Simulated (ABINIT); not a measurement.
# WN2 (P-6m2): G0W0 in ABINIT against the bands in the screening, part 2 of 2

Aim: move the bands in the screening of a G0W0 run on WN2 (P-6m2) over a wide range.

ABINIT 10.8.3; LDA and many-body steps on it, plane waves. Known limits of the many-body steps: not at the basis limit; no spin-orbit coupling; coarse k mesh.

So far. Step 2 (Screening, 3×3×4 mesh, 20 bands, screening to 106.1 eV): Local fields lower ε∞ by 7 %. On a Γ-centred mesh this coarse the value itself is usually too large, while a short band sum pulls it down. Step 3 (20 bands): The gap on the mesh goes from 1.26 eV to 1.82 eV, a correction of +0.56 eV.

## Step 5: 23 bands

This step: G0W0 on LDA, plane waves, norm-conserving pseudopotentials.

Contents of run.abi:

```
acell 3*1.0 Angstrom
rprim 
  2.916411721865 -0.000000000017 0.000000000000
  -1.458205860918 2.525686639039 0.000000000000
  0.000000000000 0.000000000000 3.901108730000
ntypat 2
znucl 74 7
natom 3
typat 1 2 2
xred 
  0.666666666667 0.333333333333 0.500000000000
  0.000000000000 -0.000000000000 0.818249040000
  0.000000000000 -0.000000000000 0.181750960000
pp_dirpath "pseudos"
pseudos "W.upf, N.upf"
ecut 36
ngkpt 3 3 4
nshiftk 1
shiftk 0 0 0
kptopt 1
chksymbreak 0
istwfk *1
occopt 1
irdwfk 1
optdriver 4
nband 23
gwcalctyp 0
ecutsigx 36
symsigma 1
nkptgw 3
kptgw 
  0.3333333333 0.3333333333 0.5000000000
  0.3333333333 0.3333333333 0.0000000000
  0.0000000000 0.0000000000 0.0000000000
bdgw 
  11 14
  11 14
  10 14
ecuteps 3.9
irdscr 1
ppmodel 1
indata_prefix "in"
outdata_prefix "out"
tmpdata_prefix "tmp"
```

Command:

```sh
$ OMP_NUM_THREADS=1 mpirun -n 4 abinit run.abi > log
```

What it wrote:

```text
.Version 10.8.3 of ABINIT. v10.8.2 released Aug 2026.

 Symmetries : space group P-6 m 2 (#187); Bravais hP (primitive hexag.)
[... echo of the input left out ...]
== DATASET  1 ==================================================================
-   mpi_nproc: 4, omp_nthreads: 1 (-1 if OMP is not activated)

--- !DatasetInfo
iteration_state: {dtset: 1, }
dimensions: {natom: 3, nkpt: 9, mband: 23, nsppol: 1, nspinor: 1, nspden: 1, mpw: 2041, }
cutoff_energies: {ecut:  36.0, pawecutdg:  -1.0, }
electrons: {nelect:   2.40000000E+01, charge:   0.00000000E+00, occopt:   1.00000000E+00, tsmear:   1.00000000E-02, }

 SIGMA: Calculation of the GW corrections

 Based on a program developped by R.W. Godby, V. Olevano, G. Onida, and L. Reining.
 Incorporated in ABINIT by V. Olevano, G.-M. Rignanese, and M. Torrent.
.Using double precision arithmetic ; gwpc =  8

[... cell and pseudopotentials left out ...]
--------------------------------------------------------------------------------

 ==== K-mesh for the wavefunctions ====
 Number of points in the irreducible wedge :     9
[... list of points left out ...]
 Together with 12 symmetry operations and time-reversal symmetry
 yields    36 points in the full Brillouin Zone.

 ==== Q-mesh for screening function ====
 Number of points in the irreducible wedge :     9
[... list of points left out ...]
 Together with 12 symmetry operations and time-reversal symmetry
 yields    36 points in the full Brillouin Zone.

 vcoul_init : cutoff-mode = AUXILIARY_FUNCTION
 q-points for optical limit:   1
     1)      0.000010    0.000020    0.000030
 setmesh: FFT mesh size selected  =    25x   25x   40
          total number of points  =        25000

 Number of electrons calculated from density =   24.0000; Expected =   24.0000
[...]
number of plane-waves for wavefunctions          2041
 number of bands                                    23
 number of q-points in IBZ                           9
 number of frequencies                               2
 number of real frequencies                          1
 number of imag frequencies                          1

 matrix elements of self-energy operator (all in [eV])

 Perturbative Calculation

--- !SelfEnergy_ee
iteration_state: {dtset: 1, }
kpoint     : [   0.333,    0.333,    0.500, ]
spin       : 1
KS_gap     :    1.652
QP_gap     :    2.051
Delta_QP_KS:    0.400
data: !SigmaeeData |
     Band     E0 <VxcDFT>   SigX SigC(E0)      Z dSigC/dE  Sig(E)    E-E0       E
       11  10.580 -15.275 -17.954   3.661   0.807  -0.239 -14.482   0.793  11.372
       12  14.224 -17.990 -18.782   2.523   0.808  -0.238 -16.592   1.399  15.622
       13  15.875 -17.786 -12.303  -3.273   0.814  -0.229 -15.988   1.798  17.674
[...]
--- !SelfEnergy_ee
iteration_state: {dtset: 1, }
kpoint     : [   0.333,    0.333,    0.000, ]
spin       : 1
KS_gap     :    2.046
QP_gap     :    2.864
Delta_QP_KS:    0.818
data: !SigmaeeData |
     Band     E0 <VxcDFT>   SigX SigC(E0)      Z dSigC/dE  Sig(E)    E-E0       E
[...]
--- !SelfEnergy_ee
iteration_state: {dtset: 1, }
kpoint     : [   0.000,    0.000,    0.000, ]
spin       : 1
KS_gap     :    2.511
QP_gap     :    3.102
Delta_QP_KS:    0.591
data: !SigmaeeData |
     Band     E0 <VxcDFT>   SigX SigC(E0)      Z dSigC/dE  Sig(E)    E-E0       E
[...]
13  15.556 -17.597 -12.717  -2.436   0.814  -0.228 -15.606   1.990  17.547
       14  15.556 -17.597 -12.717  -2.436   0.814  -0.228 -15.606   1.990  17.547

== END DATASET(S) ==============================================================
================================================================================

 -outvars: echo values of variables after computation  --------
           etotal      0.0000000000E+00
            nband          23
             nkpt           9
          spgroup         187
 [... the other variables as echoed above ...]

 Calculation completed.
```

Wall time 2.9 s (4 MPI ranks of Arm Neoverse V1, shared host); peak memory 0.09 GiB.

Numbers from this step:

```yaml
g0w0_gap_on_the_points_computed: 1.808 eV
starting_gap_on_the_mesh: 1.260 eV
k_of_the_valence_top: 0.3333, 0.3333, 0.5
k_of_the_conduction_bottom: 0.3333, 0.3333, 0
z_at_the_valence_top: 0.808
z_at_the_conduction_bottom: 0.818
least_direct_g0w0_gap_on_the_computed_points: 2.052 eV
```

Against the run before, the gap moves by −0.016 eV.

## Step 6: Screening, 3×3×4 mesh, 39 bands, screening to 106.1 eV

This step: RPA screening on LDA, plane waves, norm-conserving pseudopotentials.

run.abi: that of step 5 with these lines changed.

```diff
@@ -24,19 +24,8 @@
 irdwfk 1
-optdriver 4
-nband 23
-gwcalctyp 0
-ecutsigx 36
-symsigma 1
-nkptgw 3
-kptgw 
-  0.3333333333 0.3333333333 0.5000000000
-  0.3333333333 0.3333333333 0.0000000000
-  0.0000000000 0.0000000000 0.0000000000
-bdgw 
-  11 14
-  11 14
-  10 14
+optdriver 3
+nband 39
 ecuteps 3.9
-irdscr 1
-ppmodel 1
+inclvkb 2
+awtr 1
+symchi 1
 indata_prefix "in"
```

What it wrote:

```text
.Version 10.8.3 of ABINIT. v10.8.2 released Aug 2026.

 Symmetries : space group P-6 m 2 (#187); Bravais hP (primitive hexag.)
[... echo of the input left out ...]
== DATASET  1 ==================================================================
-   mpi_nproc: 4, omp_nthreads: 1 (-1 if OMP is not activated)

--- !DatasetInfo
iteration_state: {dtset: 1, }
dimensions: {natom: 3, nkpt: 9, mband: 39, nsppol: 1, nspinor: 1, nspden: 1, mpw: 2041, }
cutoff_energies: {ecut:  36.0, pawecutdg:  -1.0, }
[...]
--------------------------------------------------------------------------------
[... chi0 elements left out ...]
 For q-point:  0.000010 0.000020 0.000030
  dielectric constant =  17.2711
  dielectric constant without local fields =  18.5789

  Average fulfillment of the sum rule on Im[epsilon] for q-point    1 :     50.13  [%]
[... wings left out ...]
  q-point number  2        q = ( 0.333333, 0.000000, 0.000000) [r.l.u.]
--------------------------------------------------------------------------------
[... chi0 elements left out ...]
  Average fulfillment of the sum rule on Im[epsilon] for q-point    2 :     67.06  [%]

 [... 7 further q-points ...]
```

It took 5.2 s on 4 MPI ranks; peak memory 0.38 GiB.

Numbers from this step:

```
ε∞ with local fields, on this mesh, along the program's q direction : 17.27
the same without local fields                                       : 18.58
plasma frequency                                                    : 33.94 eV
plane waves in the screening matrix                                 : 73
```

## Step 7: 39 bands

This step: G0W0 on LDA, plane waves, norm-conserving pseudopotentials.

run.abi: that of step 6 with these lines changed.

```diff
@@ -24,8 +24,19 @@
 irdwfk 1
-optdriver 3
-nband 39
+optdriver 4
+nband 23
+gwcalctyp 0
+ecutsigx 36
+symsigma 1
+nkptgw 3
+kptgw 
+  0.3333333333 0.3333333333 0.5000000000
+  0.3333333333 0.3333333333 0.0000000000
+  0.0000000000 0.0000000000 0.0000000000
+bdgw 
+  11 14
+  11 14
+  10 14
 ecuteps 3.9
-inclvkb 2
-awtr 1
-symchi 1
+irdscr 1
+ppmodel 1
 indata_prefix "in"
```

What it wrote:

```text
.Version 10.8.3 of ABINIT. v10.8.2 released Aug 2026.

 Symmetries : space group P-6 m 2 (#187); Bravais hP (primitive hexag.)
[... echo of the input left out ...]
== DATASET  1 ==================================================================
-   mpi_nproc: 4, omp_nthreads: 1 (-1 if OMP is not activated)

--- !DatasetInfo
iteration_state: {dtset: 1, }
dimensions: {natom: 3, nkpt: 9, mband: 23, nsppol: 1, nspinor: 1, nspden: 1, mpw: 2041, }
cutoff_energies: {ecut:  36.0, pawecutdg:  -1.0, }
[...]
Band     E0 <VxcDFT>   SigX SigC(E0)      Z dSigC/dE  Sig(E)    E-E0       E
[...]
13  15.556 -17.597 -12.717  -2.392   0.824  -0.213 -15.546   2.051  17.607
       14  15.556 -17.597 -12.717  -2.392   0.824  -0.213 -15.546   2.051  17.607

== END DATASET(S) ==============================================================
================================================================================

 -outvars: echo values of variables after computation  --------
           etotal      0.0000000000E+00
            nband          23
             nkpt           9
          spgroup         187
 [... the other variables as echoed above ...]

 Calculation completed.
```

It took 2.9 s on 4 MPI ranks; peak memory 0.09 GiB.

This step gave:

```
G0W0 gap on the points computed              : 1.768 eV
starting gap on the mesh                     : 1.260 eV
k of the valence top                         : 0.3333, 0.3333, 0.5
k of the conduction bottom                   : 0.3333, 0.3333, 0
least direct G0W0 gap on the computed points : 1.996 eV
```

Against the run before, the gap moves by −0.040 eV.

## Step 8: Side by side

Times are wall times on 4 MPI ranks of Arm Neoverse V1, shared host, good to a factor of about two. A run's time includes the screening step that it read.

| run | mesh | bands | screening cutoff (eV) | DFT gap (eV) | gap on the mesh (eV) | direct (eV) | ε∞ used | time |
| --- | --- | --- | --- | --- | --- | --- | --- | --- |
| 20 bands | 3×3×4 | 23 | 106.1 | 1.260 | 1.824 | 2.079 | 16.85 | 6.1 s |
| 23 bands | 3×3×4 | 23 | 106.1 | 1.260 | 1.808 | 2.052 | 17.08 | 6.5 s |
| 39 bands | 3×3×4 | 23 | 106.1 | 1.260 | 1.768 | 1.996 | 17.27 | 8.1 s |

## Step 9: Outcome

| Item | Value |
| --- | --- |
| 20 bands | 1.824 eV |
| 23 bands | 1.808 eV |
| 39 bands | 1.768 eV |
| known limits | not at the basis limit; no spin-orbit coupling; coarse k mesh |

In words: The setting moved: bands in the screening. From 20 bands to 39 bands the gap moves by −0.06 eV. The last step still moves it by −0.040 eV. Bands and screening cutoff are coupled, so a series along one setting does not show full convergence. Bands and cutoff are finite, so the gap is not at the basis limit. The miss can reach some tenths of an eV and take either sign; the mesh is an error of its own. In the G0W0 runs levels were corrected at 3 k points alone, so a gap called «on the mesh» is the least over those, and an edge elsewhere would be missed. The 3×3×4 mesh is coarse for this cell, which bears on the long-range parts of exchange and screening. The many-body steps are scalar-relativistic: spin-orbit coupling is not in them.

[Paths, hosts, dates, memory and timing lines, banners, echoed tables and standing remarks are left out of the program output.]

[Logs are printed without paths, hosts, clocks, repeated set-up lines and the standing remarks that a program may print on its own settings, such as how far it seeks lower states.]

[Runs of the session that timed out or met a known fault of the program may be left out.]

[Hosts, paths, dates, database ids (printed as entryN), source tags and the programs' standing remarks are cut or masked in the printed files.]

[G0W0 gaps are taken among the corrected bands and points alone; a level outside them can change the order at an edge.]

[Where the unnamed code stands beside ABINIT at settings called matched, ABINIT's density can come from a denser mesh and the files from another edition; pairs whose starting gaps differed by over 0.03 eV were left out, so agreement reads better than it is.]
